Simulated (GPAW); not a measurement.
The O K edge of atom 3 in SrHfO3 (Pm-3m), with 2 Hf at 2.06 Å (linear, site symmetry 4/mmm), was computed in 2 ways: full core hole (charged cell) and no core hole. Program and functional: GPAW, LDA, without spin-orbit coupling, Gaussian full width 0.9 eV up to 4 eV, rising linearly to 3.5 eV at 25 eV; cells of 5 and 20 atoms (the run without a hole in the smaller).

Each run is counted from its own lowest empty level or Fermi level and scaled to a mean of 1 over its first 20 eV.

```
E (eV)  run 1  run 2
  -2.0   0.00   0.00
  -1.0   0.00   0.00
   0.0   0.05   0.02
   1.0   0.81   0.28
   2.0   3.02   1.17
   3.0   1.24   1.89
   4.0   1.33   2.17
   5.0   0.89   1.55
   6.0   1.08   0.71
   7.0   1.11   0.76
   8.0   1.88   0.83
   9.0   1.65   1.44
  10.0   0.95   1.82
  11.0   0.69   1.53
  12.0   0.45   0.87
  13.0   0.32   0.57
  14.0   0.47   0.49
  15.0   0.81   0.63
  16.0   1.00   0.84
  17.0   0.88   0.85
  18.0   0.66   0.72
  19.0   0.53   0.59
  20.0   0.45   0.48
  21.0   0.40   0.39
  22.0   0.40   0.33
  23.0   0.47   0.34
  24.0   0.58   0.40
  25.0   0.70   0.48
  26.0   0.82   0.58
  27.0   0.95   0.68
  28.0   1.05   0.77
  29.0   1.11   0.84
  30.0   1.12   0.88
  31.0   1.06   0.87
  32.0   0.96   0.83
```

Q: Which run is which?

Run 1: full core hole (charged cell) (area from −2 to 6 eV 7.7, main maxima 2.0 eV (3.02), 3.6 eV (1.50), 8.3 eV (1.98) and 16.1 eV (1.00)). Run 2: no core hole (area from −2 to 6 eV 7.4, main maxima 2.8 eV (1.93), 4.3 eV (2.36), 10.1 eV (1.83) and 16.6 eV (0.88)). With each curve scaled to its own mean, the area from −2 to 6 eV with the hole is 7.7 against 7.4, and the centre of weight from −1 to 20 eV moves by -0.6 eV (first and strongest maxima below 20 eV: 2.8 eV (1.93), 4.3 eV (2.36) and 10.1 eV (1.83) without the hole, 2.0 eV (3.02), 3.6 eV (1.50) and 8.3 eV (1.98) with it); the shape changes all the same, by 53 % r.m.s.

Run times and hardware (GPAW, LDA, SrHfO3, cutoff 500 eV), all on 4 MPI ranks of Arm Neoverse V1, shared host:

| run | atoms | k-mesh | spectrum's k-mesh | empty bands | core hole | wall time |
| --- | --- | --- | --- | --- | --- | --- |
| SCF | 5 | 6×6×6 | – | – | – | 15 s |
| core-level spectrum | 5 | 6×6×6 | 6×6×6 | 50 | – | 37 s |
| core-level spectrum | 20 | 3×3×3 | 4×4×4 | 188 | FCH | 6.5 min |

[Banner, clock and machine lines of the logs are left out without a mark of their own.]

[Logs are printed without paths, hosts, clocks, repeated set-up lines and the standing remarks that a program may print on its own settings, such as how far it seeks lower states.]

[Hosts, paths, dates, database ids (printed as entryN), source tags and the programs' standing remarks are cut or masked in the printed files.]

[Lists of maxima count a maximum above −3 eV only where it reaches 4 % of the highest in the window and stands out from its surroundings by 2 % of it (1.5 % where it reaches 55 %); shoulders and weaker maxima are passed over, and of the rest the first, up to two pre-edge ones and the few strongest are named.]
